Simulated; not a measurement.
**Br_F (+1) in a 80-atom cell of KMgF3 (Pm-3m)**

One charge state (+1) of a substitutional impurity in KMgF3 (Pm-3m), run in a cell of 80 host atoms with 1 F taken out and 1 Br put in.

Program: an electronic-structure code. Level of theory: plane-wave PAW DFT, PBE; relaxation and single points of a defect supercell at fixed charge in a uniform background. Results are calculated unless marked as measured.

**1. Starting point**

The cell holds 80 atoms: 16 K, 16 Mg, 47 F and 1 Br. Cell: a = 11.466 Å, b = 11.466 Å, c = 11.466 Å, α = 60.0°, β = 60.0°, γ = 60.0°. It derives from KMgF3 (space group Pm-3m). Nearest the centre at fractional (0.375, 0.625, 0.375): Br26 at 0.00 Å, Mg73 at 2.03 Å, Mg24 at 2.03 Å, F40 at 2.87 Å, K31 at 2.87 Å, K22 at 2.87 Å, F18 at 2.87 Å, F67 at 2.87 Å. The cell carries charge +1.

Coordinates:

```xyz
80
Lattice="0.0000 8.1077 8.1077 8.1077 0.0000 8.1077 8.1077 8.1077 0.0000" Properties=species:S:1:pos:R:3 pbc="T T T"
K     2.0269    2.0269    2.0269
K     6.0808    6.0808    6.0808
Mg    0.0000    0.0000    0.0000
Mg    4.0539    4.0539    4.0539
F     4.0539    2.0269    4.0539
F     4.0539    6.0808    4.0539
F     4.0539    4.0539    2.0269
F     4.0539    4.0539    6.0808
F     6.0808    4.0539    4.0539
F     2.0269    4.0539    4.0539
K     6.0808    6.0808    2.0269
K    10.1346   10.1346    6.0808
Mg    4.0539    4.0539    0.0000
Mg    8.1077    8.1077    4.0539
F     8.1077    6.0808    4.0539
F     8.1077   10.1346    4.0539
F     8.1077    8.1077    2.0269
F     8.1077    8.1077    6.0808
F    10.1346    8.1077    4.0539
F     6.0808    8.1077    4.0539
K     6.0808    2.0269    6.0808
K    10.1346    6.0808   10.1346
Mg    4.0539    0.0000    4.0539
Mg    8.1077    4.0539    8.1077
F     8.1077    2.0269    8.1077
Br    8.1077    6.0808    8.1077
F     8.1077    4.0539    6.0808
F     8.1077    4.0539   10.1346
F    10.1346    4.0539    8.1077
F     6.0808    4.0539    8.1077
K    10.1346    6.0808    6.0808
K    14.1885   10.1346   10.1346
Mg    8.1077    4.0539    4.0539
Mg   12.1616    8.1077    8.1077
F    12.1616    6.0808    8.1077
F    12.1616   10.1346    8.1077
F    12.1616    8.1077    6.0808
F    12.1616    8.1077   10.1346
F    14.1885    8.1077    8.1077
F    10.1346    8.1077    8.1077
K     2.0269    6.0808    6.0808
K     6.0808   10.1346   10.1346
Mg    0.0000    4.0539    4.0539
Mg    4.0539    8.1077    8.1077
F     4.0539    6.0808    8.1077
F     4.0539   10.1346    8.1077
F     4.0539    8.1077    6.0808
F     4.0539    8.1077   10.1346
F     6.0808    8.1077    8.1077
F     2.0269    8.1077    8.1077
K     6.0808   10.1346    6.0808
K    10.1346   14.1885   10.1346
Mg    4.0539    8.1077    4.0539
Mg    8.1077   12.1616    8.1077
F     8.1077   10.1346    8.1077
F     8.1077   14.1885    8.1077
F     8.1077   12.1616    6.0808
F     8.1077   12.1616   10.1346
F    10.1346   12.1616    8.1077
F     6.0808   12.1616    8.1077
K     6.0808    6.0808   10.1346
K    10.1346   10.1346   14.1885
Mg    4.0539    4.0539    8.1077
Mg    8.1077    8.1077   12.1616
F     8.1077    6.0808   12.1616
F     8.1077   10.1346   12.1616
F     8.1077    8.1077   10.1346
F     8.1077    8.1077   14.1885
F    10.1346    8.1077   12.1616
F     6.0808    8.1077   12.1616
K    10.1346   10.1346   10.1346
K    14.1885   14.1885   14.1885
Mg    8.1077    8.1077    8.1077
Mg   12.1616   12.1616   12.1616
F    12.1616   10.1346   12.1616
F    12.1616   14.1885   12.1616
F    12.1616   12.1616   10.1346
F    12.1616   12.1616   14.1885
F    14.1885   12.1616   12.1616
F    10.1346   12.1616   12.1616
```

Known beforehand: the electronic dielectric constant, 2.07, and the static one, 7.24, computed on the host (DFPT, PBE).

The cell's shortest repeat is 11.5 Å.

The run is spin-polarised, with the moment locked to 1 μB.

**2. Relaxation, PBE**

Each atom starts 0.05 Å or so off its site in a random direction: a symmetric start keeps its symmetry, and would miss off-centre moves and Jahn–Teller distortions. Forces are taken at the zone centre alone. The cell holds 1 electron fewer than the neutral one, with a uniform background that keeps it neutral on the whole. The electron count is odd, so at least one spin is unpaired; this run locks the moment at 1 μB.

The input, qp1_M1.relax/input.yaml:

```yaml
crystal:
  lattice:
    - [0.0, 4.05385588, 4.05385588]
    - [4.05385588, 0.0, 4.05385588]
    - [4.05385588, 4.05385588, 0.0]
  atoms:
    - { symbol: K, position: [0.25, 0.25, 0.25] }
    - { symbol: K, position: [0.75, 0.75, 0.75] }
    - { symbol: Mg, position: [0.0, 0.0, 0.0] }
    - { symbol: Mg, position: [0.5, 0.5, 0.5] }
    - { symbol: F, position: [0.25, 0.75, 0.25] }
    - { symbol: F, position: [0.75, 0.25, 0.75] }
    - { symbol: F, position: [0.25, 0.25, 0.75] }
    - { symbol: F, position: [0.75, 0.75, 0.25] }
    - { symbol: F, position: [0.25, 0.75, 0.75] }
    - { symbol: F, position: [0.75, 0.25, 0.25] }
  supercell: [2, 2, 2]
  defects: [{ substitution: { at: 25, symbol: Br } }]
total_charge: 1
basis:
  ecutwfc: 420
  xc_grid: 2
hamiltonian:
  xc: pbe
kpoints:
  mp_grid: { grid: [1, 1, 1] }
magnetization:
  spin_polarized: true
  initial_magnetization: 1
  spin_locking: { lock_magnetization: hard }
scf:
  occupations: { method: fixed }
  max_iter: 80
output:
  forces: true
  charged_corrections: { epsilon: 2.07, static_epsilon: 7.24 }
relax:
  f_tol: 0.02
  max_steps: 80
  random_displacement: { amplitude: 0.05, seed: 2245 }
checkpoint:
  write: "../qp1_M1.relax.run"
  compress: false
  write_wavefunctions: true
  write_every: 100000
```

The run is started by

```bash
dft run input.yaml --threads 4 --pin off --max-ram 6594MiB --backend cpu --events-out ev --progress --plain --runs-dir out
```

Numbers of over 12 decimals in the logs are rounded to 6 here.

Output:

```text
[... repeated set-up lines and file paths are left out, and long positions are rounded to six places ...]
Engine: dft, aarch64-unknown-linux-gnu
Pseudopotentials: kind: paw
Pseudopotential: K, paw, valence charge 9, recommended cutoff 420 eV (normal), K.paw
Pseudopotential: Mg, paw, valence charge 10, recommended cutoff 420 eV (normal), Mg.paw
Pseudopotential: F, paw, valence charge 7, recommended cutoff 420 eV (normal), F.paw
Pseudopotential: Br, paw, valence charge 7, recommended cutoff 420 eV (normal), Br.paw
Functional definition: PBE
  parameter kappa = 0.804
  parameter beta = 0.066725
  exchange = pbe_x(kappa = kappa, mu = beta*pi^2/3)
  correlation = pbe_c(beta = beta)
Crystal: 80 atoms, lattice volume = 1065.921 Å³
Basis set: ecut = 420 eV, 20827 PW (Γ), exchange–correlation on 160×160×160 points (8 copies of the dense FFT grid, shifted against one another)
Bands: 400, of which v1, the nominal top of the filled ones, is band 320 counted from 1 (319 counted from 0)
Symmetry: 1 space group operations
k-points: 1
Non-local potential: K, projectors of the file, l = 0: 3, l = 1: 2, l = 2: 2
Non-local potential: Mg, projectors of the file, l = 0: 3, l = 1: 2, l = 2: 1
Non-local potential: F, projectors of the file, l = 0: 2, l = 1: 2, l = 2: 1
Non-local potential: Br, projectors of the file, l = 0: 2, l = 1: 2, l = 2: 2
PAW form: soft (Blöchl's): semilocal exchange-correlation on the pseudo side does not see the compensation charge
PAW one-centre angular grid: K, 110 points (default); XC on 64 Gauss nodes
PAW one-centre angular grid: Mg, 110 points (default); XC on 64 Gauss nodes
PAW one-centre angular grid: F, 110 points (default); XC on 64 Gauss nodes
PAW one-centre angular grid: Br, 110 points (default); XC on 64 Gauss nodes
Initial density: superposition of atomic densities (chi_scale 0.1, normalization cell, long waves kept (reshape's long-wave potential 0.38 eV rms))
Starting moments: Σ|m| = 1 μB on 80 of 80 sites
Initial wavefunctions: pseudopotential atomic-orbital guess
Functional: x = pbe(κ = 0.804, μ = 0.219515), c = pbe(β = 0.066725)
SCF iter   1: F=—  HF=-96348.001790 eV  |F-HF|=—  |Δ(HF+E_count)|=         —  Δρ=7.13e-2 (↑6.86e-2 ↓7.13e-2)  dr2=1.77e2  dr2_m=2.26e-1  M=1.000 μB ∫|m|=1.068 μB  β_m=0.30  ethr=3.10e-3  ⟨swp⟩=6.0  Hψ=2372  notcnv=0  defer=150
preconditioner: auto → Resta (q_TF=auto, 2.505 Å⁻¹)  ε∞=3.5  [insulator: Δε(μ)=0.011 eV  Ē_g=15.836 eV  n_scr=282 (ndim 8)  ℏωp=24.9 eV  f_vac=0.000  ε∞_Penn≈3.5]
spin=Collinear: Resta preconditioning applied to the charge; magnetization (m = ρ↑ − ρ↓) channel mixes plain (no charge-response kernel on spin).
SCF iter   2: F=—  HF=-96304.552822 eV  |F-HF|=—  |Δ(HF+E_count)|=    4.34e1  Δρ=3.30e-2 (↑3.04e-2 ↓3.30e-2)  dr2=4.70e1  dr2_m=1.75e-1  M=1.000 μB ∫|m|=1.088 μB  β_m=0.41  ethr=3.10e-3  ⟨swp⟩=2.5  Hψ=1475  notcnv=0  defer=157
[...]
SCF iter   8: F=—  HF=-96287.661824 eV  |F-HF|=—  |Δ(HF+E_count)|=   6.24e-2  Δρ=6.69e-3 (↑1.05e-3 ↓6.69e-3)  dr2=5.64e-1  dr2_m=1.04e-1  M=1.000 μB ∫|m|=1.126 μB  β_m=0.43  ethr=1.59e-4  ⟨swp⟩=3.0  Hψ=954  notcnv=0  defer=156
SCF iter   9: F=—  HF=-96287.677265 eV  |F-HF|=—  |Δ(HF+E_count)|=   1.54e-2  Δρ=7.25e-3 (↑6.09e-4 ↓7.25e-3)  dr2=6.33e-1  dr2_m=1.24e-1  M=1.000 μB ∫|m|=1.138 μB  β_m=0.45  ethr=8.83e-5  ⟨swp⟩=2.0  Hψ=755  notcnv=0  defer=157
SCF iter  10: F=—  HF=-96287.651489 eV  |F-HF|=—  |Δ(HF+E_count)|=   2.58e-2  Δρ=6.37e-3 (↑5.68e-4 ↓6.37e-3)  dr2=4.85e-1  dr2_m=9.94e-2  M=1.000 μB ∫|m|=1.129 μB  β_m=0.48  ethr=8.83e-5  ⟨swp⟩=1.5  Hψ=649  notcnv=0  defer=157
[...]
SCF iter  71: F=-96287.543770 eV  HF=-96287.635547 eV  |F-HF|=9.18e-2  |Δ(HF+E_count)|=   6.60e-6  Δρ=3.49e-3 (↑4.80e-6 ↓3.49e-3)  dr2=1.23e-1  dr2_m=2.98e-2  M=1.000 μB ∫|m|=1.099 μB  β_m=0.00  ethr=6.46e-6  ⟨swp⟩=1.0  Hψ=648  notcnv=0  defer=152  recentre
SCF iter  72: F=-96287.569003 eV  HF=-96287.635542 eV  |F-HF|=6.65e-2  |Δ(HF+E_count)|=   4.81e-6  Δρ=3.12e-3 (↑5.11e-6 ↓3.12e-3)  dr2=9.41e-2  dr2_m=2.37e-2  M=1.000 μB ∫|m|=1.096 μB  β_m=0.00  ethr=6.46e-6  ⟨swp⟩=1.0  Hψ=648  notcnv=0  defer=152
SCF iter  73: F=-96287.596044 eV  HF=-96287.635546 eV  |F-HF|=3.95e-2  |Δ(HF+E_count)|=   3.69e-6  Δρ=2.67e-3 (↑4.08e-6 ↓2.67e-3)  dr2=6.42e-2  dr2_m=1.74e-2  M=1.000 μB ∫|m|=1.092 μB  β_m=0.00  ethr=6.46e-6  ⟨swp⟩=1.0  Hψ=648  notcnv=0  defer=152
SCF iter  74: F=-96287.524808 eV  HF=-96287.635546 eV  |F-HF|=1.11e-1  |Δ(HF+E_count)|=   7.31e-7  Δρ=3.79e-3 (↑4.29e-6 ↓3.79e-3)  dr2=1.47e-1  dr2_m=3.50e-2  M=1.000 μB ∫|m|=1.096 μB  β_m=0.00  ethr=6.46e-6  ⟨swp⟩=1.0  Hψ=648  notcnv=0  defer=152
SCF iter  75: F=-96287.597907 eV  HF=-96287.635546 eV  |F-HF|=3.76e-2  |Δ(HF+E_count)|=   4.35e-7  Δρ=2.63e-3 (↑4.15e-6 ↓2.63e-3)  dr2=6.20e-2  dr2_m=1.69e-2  M=1.000 μB ∫|m|=1.092 μB  β_m=0.01  ethr=6.46e-6  ⟨swp⟩=1.0  Hψ=648  notcnv=0  defer=152
SCF iter  76: F=-96287.515314 eV  HF=-96287.635567 eV  |F-HF|=1.20e-1  |Δ(HF+E_count)|=   2.11e-5  Δρ=3.88e-3 (↑5.03e-6 ↓3.88e-3)  dr2=1.55e-1  dr2_m=3.67e-2  M=1.000 μB ∫|m|=1.103 μB  β_m=0.00  ethr=6.46e-6  ⟨swp⟩=1.0  Hψ=648  notcnv=0  defer=152  recentre
SCF iter  77: F=-96287.570639 eV  HF=-96287.635543 eV  |F-HF|=6.49e-2  |Δ(HF+E_count)|=   2.40e-5  Δρ=3.09e-3 (↑5.05e-6 ↓3.09e-3)  dr2=9.23e-2  dr2_m=2.34e-2  M=1.000 μB ∫|m|=1.096 μB  β_m=0.00  ethr=6.46e-6  ⟨swp⟩=1.0  Hψ=648  notcnv=0  defer=152
SCF iter  78: F=-96287.543071 eV  HF=-96287.635658 eV  |F-HF|=9.26e-2  |Δ(HF+E_count)|=   1.15e-4  Δρ=3.51e-3 (↑3.64e-6 ↓3.51e-3)  dr2=1.24e-1  dr2_m=3.01e-2  M=1.000 μB ∫|m|=1.099 μB  β_m=0.00  ethr=6.46e-6  ⟨swp⟩=1.5  Hψ=1457  notcnv=0
SCF iter  79: F=-96287.525133 eV  HF=-96287.635671 eV  |F-HF|=1.11e-1  |Δ(HF+E_count)|=   1.30e-5  Δρ=3.76e-3 (↑8.85e-6 ↓3.76e-3)  dr2=1.44e-1  dr2_m=3.45e-2  M=1.000 μB ∫|m|=1.101 μB  β_m=0.00  ethr=6.46e-6  ⟨swp⟩=1.0  Hψ=1456  notcnv=0
SCF iter  80: F=-96287.491200 eV  HF=-96287.635648 eV  |F-HF|=1.44e-1  |Δ(HF+E_count)|=   2.24e-5  Δρ=4.28e-3 (↑8.58e-6 ↓4.28e-3)  dr2=1.88e-1  dr2_m=4.48e-2  M=1.000 μB ∫|m|=1.103 μB  β_m=0.00  ethr=6.46e-6  ⟨swp⟩=1.0  Hψ=1456  notcnv=0
Error: did not converge after 80 iterations: dr2 = 1.88e-1 (threshold 1.00e-5), under the density mixer `msr1`, which `scf.mixing.algorithm: auto` chose by the deck's other keys (a typed `msr1` with `scf.mixing.negative_modes: turned` turns such directions [...]
```

Run time: 1.8 min. Hardware: 4 threads of Arm Neoverse V2, shared host; peak memory 2.3 GiB.

Residual by cycle:

cycle, log10 residual and a bar from the least value:
```
        1        2.2 ##############################
        8       -0.2 ########
       15       -0.8 ####
       23       -0.6 #####
       30       -0.7 #####
       37       -0.7 ####
       44       -0.7 #####
       51       -0.7 #####
       58       -0.8 ####
       66       -0.9 ###
       73       -1.2 
       80       -0.7 ####
```

No converged result was reached; the numbers in the log don't describe the system.

After 80 cycles the residual stands at 0.19, against 0.21 at cycle 41 and a least value of 0.041. The cap of 80 cycles in the input ended the loop.

The program's message: “Error: did not converge after 80 iterations: dr2 = 1.88e-1 (threshold 1.00e-5), under the density mixer `msr1`, which `scf.mixing.algorithm: auto` chose by the deck's other keys (a typed `msr1` with ` …”

**3. Geometry**

Random displacements of about 0.05 Å break the site symmetry at the start, so that the relaxation can reach a distorted minimum if there is one. Forces are taken at the zone centre alone. The cell holds 1 electron fewer than the neutral one, with a uniform background that keeps it neutral on the whole. The electron count is odd, so at least one spin is unpaired; this run locks the moment at 1 μB.

The mend: a small smearing, so that levels that cross can share an electron.

qp1_M1.relax_smeared/input.yaml, as its differences from qp1_M1.relax/input.yaml of step 2:

```diff
@@ -31,3 +31,3 @@
 scf:
-  occupations: { method: fixed }
+  occupations: { method: fermi_dirac, width: 0.01 }
   max_iter: 80
@@ -41,3 +41,3 @@
 checkpoint:
-  write: "../qp1_M1.relax.run"
+  write: "../qp1_M1.relax_smeared.run"
   compress: false
```

Output:

```text
[...]
Crystal: 80 atoms, lattice volume = 1065.921 Å³
Basis set: ecut = 420 eV, 20827 PW (Γ), exchange–correlation on 160×160×160 points (8 copies of the dense FFT grid, shifted against one another)
Bands: 400, of which v1, the nominal top of the filled ones, is band 320 counted from 1 (319 counted from 0)
Symmetry: 1 space group operations
k-points: 1
[...]
Starting moments: Σ|m| = 1 μB on 80 of 80 sites
[...]
SCF iter   1: F=—  HF=-96348.013455 eV  |F-HF|=—  |Δ(HF+E_count)|=         —  Δρ=7.10e-2 (↑6.86e-2 ↓7.10e-2)  dr2=1.77e2  dr2_m=1.20e-1  M=1.000 μB ∫|m|=1.054 μB  β_m=0.30  ethr=3.10e-3  ⟨swp⟩=7.0  Hψ=3380  notcnv=0  defer=110
[...]
spin=Collinear: Kerker preconditioning applied to the charge; magnetization (m = ρ↑ − ρ↓) channel mixes plain (no charge-response kernel on spin).
SCF iter   2: F=—  HF=-96311.662860 eV  |F-HF|=—  |Δ(HF+E_count)|=    3.64e1  Δρ=3.70e-2 (↑3.52e-2 ↓3.70e-2)  dr2=6.39e1  dr2_m=5.14e-2  M=1.000 μB ∫|m|=1.055 μB  β_m=0.46  ethr=3.10e-3  ⟨swp⟩=3.0  Hψ=1538  notcnv=0  defer=148
[...]
SCF iter  25: F=-96287.650604 eV  HF=-96287.650608 eV  |F-HF|=3.57e-6  |Δ(HF+E_count)|=   1.80e-6  Δρ=1.36e-5 (↑3.78e-6 ↓1.36e-5)  dr2=4.68e-6  dr2_m=4.29e-7  M=1.000 μB ∫|m|=1.073 μB  ethr=1.56e-9  ⟨swp⟩=2.0  Hψ=2010  notcnv=0
SCF 1 converged in 25 iterations: F = -96287.650604 eV  dr2 = 4.68e-6
[...]
relax step   1: F+E_penalty+E_count = -96287.65060447 eV  Δ(F+E_penalty+E_count) = +0.000e0 eV  max|allowed force component| = 9.743e0 eV/Å  Δτ_max = 0.0000 Å  (25 SCF iters, dr2 threshold 1.00e-5 eV, accepted)
[... the SCF cycles and remarks between the steps are left out from here to the last step ...]
relax step   2: F+E_penalty+E_count = -96290.60160446 eV  Δ(F+E_penalty+E_count) = -2.951e0 eV  max|allowed force component| = 3.709e0 eV/Å  Δτ_max = 0.1973 Å  (16 SCF iters, dr2 threshold 1.00e-4 eV, accepted)
relax step   3: F+E_penalty+E_count = -96291.85583330 eV  Δ(F+E_penalty+E_count) = -1.254e0 eV  max|allowed force component| = 5.015e-1 eV/Å  Δτ_max = 0.2000 Å  (17 SCF iters, dr2 threshold 1.00e-4 eV, accepted)
relax step   4: F+E_penalty+E_count = -96291.92458224 eV  Δ(F+E_penalty+E_count) = -6.875e-2 eV  max|allowed force component| = 6.699e-2 eV/Å  Δτ_max = 0.0778 Å  (18 SCF iters, dr2 threshold 1.57e-5 eV, accepted)
SCF iter   1: F=—  HF=-96291.925461 eV  |F-HF|=—  |Δ(HF+E_count)|=         —  Δρ=4.65e-4 (↑3.37e-4 ↓4.65e-4)  dr2=4.56e-3  dr2_m=2.17e-4  M=1.000 μB ∫|m|=1.065 μB  β_m=0.30  ethr=4.89e-6  ⟨swp⟩=5.0  Hψ=2064  notcnv=0  defer=143
[...]
SCF iter  20: F=-96291.926783 eV  HF=-96291.926783 eV  |F-HF|=5.68e-8  |Δ(HF+E_count)|=   3.10e-8  Δρ=2.05e-6 (↑4.93e-7 ↓2.05e-6)  dr2=8.54e-8  dr2_m=1.02e-8  M=1.000 μB ∫|m|=1.064 μB  ethr=1.56e-11  ⟨swp⟩=3.5  Hψ=2152  notcnv=0
SCF 5 converged in 20 iterations: F = -96291.926783 eV  dr2 = 8.54e-8
relax step   5: F+E_penalty+E_count = -96291.92678302 eV  Δ(F+E_penalty+E_count) = -2.201e-3 eV  max|allowed force component| = 1.071e-2 eV/Å  Δτ_max = 0.0142 Å  (20 SCF iters, accepted)
NSCF: frozen V_eff on 1 k-points
the band table was solved once a step of the walk had ended and its energy, with any forces and stress, was formed, with the checks that follow a solve (2925 applications of the Hamiltonian). They found nothing against the state; [...]
SCF converged after 20 iterations
Stability checked in part: among states of this total moment the steps that led to this state did not find it unstable. No probe was made; neither looks for a lower state of another moment (fixed_total_moment; see scf.lower_state_search)
Magnetization: 1.0000 μB (320.0000 up, 319.0000 down)
Absolute magnetization: 1.0607 μB (∫|ρ↑−ρ↓|, with the PAW one-centre terms)
[...]
Per-site moments (μB) at R_I (Å): [(-7.559869944778366e-5, 1.153979), (0.00207153, 1.092138), (-8.030615293289502e-6, 0.786876), [... 77 left out ...]
Free energy (F): -96291.926783 eV
[...]
Internal energy: -96291.912937 eV  (E = F + TS)
E sigma→0 (E₀):  -96291.919860 eV
Entropy (-TS):   -0.013846 eV (-0.173 meV/atom)
Fermi energy:    2.987701 (↑ 6.144377, ↓ 2.987701) eV
[...]
--- Forces (eV/Å), atoms counted from 1 ---
  atom   1  K     -0.00089509     0.00126303     0.00143030
  atom   2  K      0.00016771     0.00127318     0.00191469
  [... 15 atoms left out ...]
  atom  18  F      0.00129641     0.00026672    -0.00236060
  [... 3 atoms left out ...]
  atom  22  K     -0.00213940    -0.00118899    -0.00029245
  [... 1 atom left out ...]
  atom  24  Mg     0.00129415     0.01071283     0.00404224
  [... 1 atom left out ...]
  atom  26  Br     0.00011872     0.00064833     0.00026638
  [... 1 atom left out ...]
  atom  28  F     -0.00139998    -0.00065019    -0.00023194
  [... 11 atoms left out ...]
  atom  40  F     -0.00018393     0.00027655     0.00036639
  [... 8 atoms left out ...]
  atom  49  F     -0.00027342     0.00090771     0.00198159
  [... 11 atoms left out ...]
  atom  61  K      0.00118526    -0.00165825    -0.00274015
  [... 5 atoms left out ...]
  atom  67  F     -0.00093624     0.00124558     0.00081577
  [... 5 atoms left out ...]
  atom  73  Mg    -0.00239013    -0.01053483    -0.00453536
  [... 7 atoms left out ...]
  max |Σ_I F_I| component: 8.24e-6 eV/Å
--- Charged-cell corrections in eV (Makov–Payne, q = +1.000 e, ε = 7.240) ---
  F (periodic)     = -96291.926783  (uncorrected; the corrections below are reported, never added to it)
  E_corr1          = +0.281178  (monopole, q²α_M/2εL)
  F Makov-Payne    = -96291.645605  (F + E_corr1; no measured alignment; for a localised charge, not one spread in a band: unchecked)
  no potential alignment in this run, which stands beside a crystal: run the host's input off dft write-host-input, and read the two finished runs by dft place-levels (neither reads a slab, a wire or a sheet, whose cell leaves a vacuum)
--- Band table (eV) ---
[...]
--- Relaxed structure (5 steps of the walk, 5 accepted, 0 SCFs on fresh bases) ---
  F+E_penalty+E_count = -96291.92678302 eV   max|allowed force component| = 1.071e-2 eV/Å
  atoms:
    - { symbol: K, position: [0.120585, 0.133211, 0.120701] }
    - { symbol: K, position: [0.375118, 0.355460, 0.375094] }
    [... 15 atoms left out ...]
    - { symbol: F, position: [0.386625, 0.365830, 0.633753] }
    [... 3 atoms left out ...]
    - { symbol: K, position: [0.375210, 0.893554, 0.375261] }
    [... 1 atom left out ...]
    - { symbol: Mg, position: [0.224851, 0.774680, 0.224887] }
    [... 1 atom left out ...]
    - { symbol: Br, position: [0.375306, 0.624521, 0.375008] }
    [... 1 atom left out ...]
    - { symbol: F, position: [0.363704, 0.883317, 0.116413] }
    [... 11 atoms left out ...]
    - { symbol: F, position: [0.386959, 0.612837, 0.634238] }
    [... 8 atoms left out ...]
    - { symbol: F, position: [0.634274, 0.365471, 0.386823] }
    [... 11 atoms left out ...]
    - { symbol: K, position: [0.644391, 0.624469, 0.106023] }
    [... 5 atoms left out ...]
    - { symbol: F, position: [0.634143, 0.613030, 0.386730] }
    [... 5 atoms left out ...]
    - { symbol: Mg, position: [0.525534, 0.474390, 0.525368] }
    [... 7 atoms left out ...]
```

It took 3.3 min on 4 threads; peak memory 2.7 GiB; 13 min of CPU time.

Step by step:

```tsv
step	energy less that of the first step (eV)	largest force component (eV/Å)
1	0.0000	9.7433
2	-2.9510	3.7090
3	-4.2052	0.5015
4	-4.2740	0.0670
5	-4.2762	0.0107
```

The atoms that moved most (Å, from the sites as typed, ahead of the random displacement, the mean shift of all atoms taken out):

```tsv
atom	dx	dy	dz	length
Mg24	-0.001	-0.410	-0.001	0.410
Mg73	0.001	0.410	0.002	0.410
F25	0.002	-0.229	0.001	0.229
F55	-0.001	0.229	-0.004	0.229
K61	-0.155	0.001	0.155	0.220
K22	0.155	0.001	0.154	0.219
K2	-0.155	-0.001	-0.155	0.219
K31	0.155	0.000	-0.154	0.218
```

The largest force component ends at 0.0107 eV/Å, within the tolerance of 0.02 eV/Å. The energy fell by 4.28 eV, counted from the randomly displaced start.

Neighbours of Br26 at the end:

```tsv
atom	distance (Å)
Mg24	2.437
Mg73	2.437
F28	2.969
F18	2.969
F27	2.972
F67	2.972
F49	2.973
F29	2.974
F30	2.975
F40	2.975
```

(Part 1 of 2 ends here.)

[Logs are printed without paths, hosts, clocks, repeated set-up lines and the standing remarks that a program may print on its own settings, such as how far it seeks lower states.]

[Hosts, paths, dates, database ids (printed as entryN), source tags and the programs' standing remarks are cut or masked in the printed files.]

[A defect's name tells the site on which it was built; relaxed atoms can leave that site.]

[For some hosts the program warned that the k-mesh of the response run may be too coarse for force constants and the static dielectric constant; such warnings are not shown here.]
